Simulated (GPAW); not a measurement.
Two runs on KF (Pm-3m).

Symmetry: Pm-3m, No. 221, cubic system. Conventional cell: a = 3.259 Å, b = 3.259 Å, c = 3.259 Å, α = 90.00°, β = 90.00°, γ = 90.00°. K has 8 F at 2.82 Å nearest. Nearest to F lie 8 K at 2.82 Å. Farther neighbours and most contacts between anions are not listed.

```xyz
2
Lattice="3.2590 0.0000 0.0000 0.0000 3.2590 0.0000 0.0000 0.0000 3.2590" Properties=species:S:1:pos:R:3 pbc="T T T"
K     0.0000    0.0000    0.0000
F     1.6295    1.6295    1.6295
```

The cell and positions are those that the Materials Project relaxed with its own functionals (PBE, PBE+U or r2SCAN), kept fixed. This is not the form that KF usually takes at ambient conditions.

The first (GPAW, G0W0 on LDA, PAW, 4×4×4 mesh, 144 bands, screening to 150 eV, Godby-Needs plasmon pole) moved the gap on the mesh from 5.92 eV to 9.64 eV.

What gap does the second give (GPAW, one-shot PBE0 on LDA, PAW, 4×4×4 mesh, static)?

9.48 eV, that is −0.15 eV from the first. A hybrid holds a fixed share of exchange, and no screening is computed.

The 4×4×4 mesh is coarse for this cell, which bears on the long-range parts of exchange and screening.

Wall times in the study that this comes from, which may hold more runs than are used here (GPAW, KF, 2 atoms, cutoff 600 eV), all on 4 MPI ranks of Arm Neoverse V2, shared host:

| run | level | k-mesh | bands | screening cutoff | frequencies | wall time |
| --- | --- | --- | --- | --- | --- | --- |
| SCF | LDA | 8×8×8 | – | – | – | 4 s |
| states at fixed density | LDA | 4×4×4 | 320 | – | – | 7.5 s |
| G0W0 | LDA | 4×4×4 | 144 | 150 eV | plasmon pole | 22 s |
| hybrid levels | PBE0 on LDA | 4×4×4 | – | – | – | 2.7 s |

Each time is that of one step. Some steps read the files of earlier runs, which need not all be listed here.

[Paths, hosts, dates, memory and timing lines, banners, echoed tables and standing remarks are left out of the program output.]

[Logs are printed without paths, hosts, clocks, repeated set-up lines and the standing remarks that a program may print on its own settings, such as how far it seeks lower states.]

[Runs of the session that timed out or met a known fault of the program may be left out.]

[Hosts, paths, dates, database ids (printed as entryN), source tags and the programs' standing remarks are cut or masked in the printed files.]
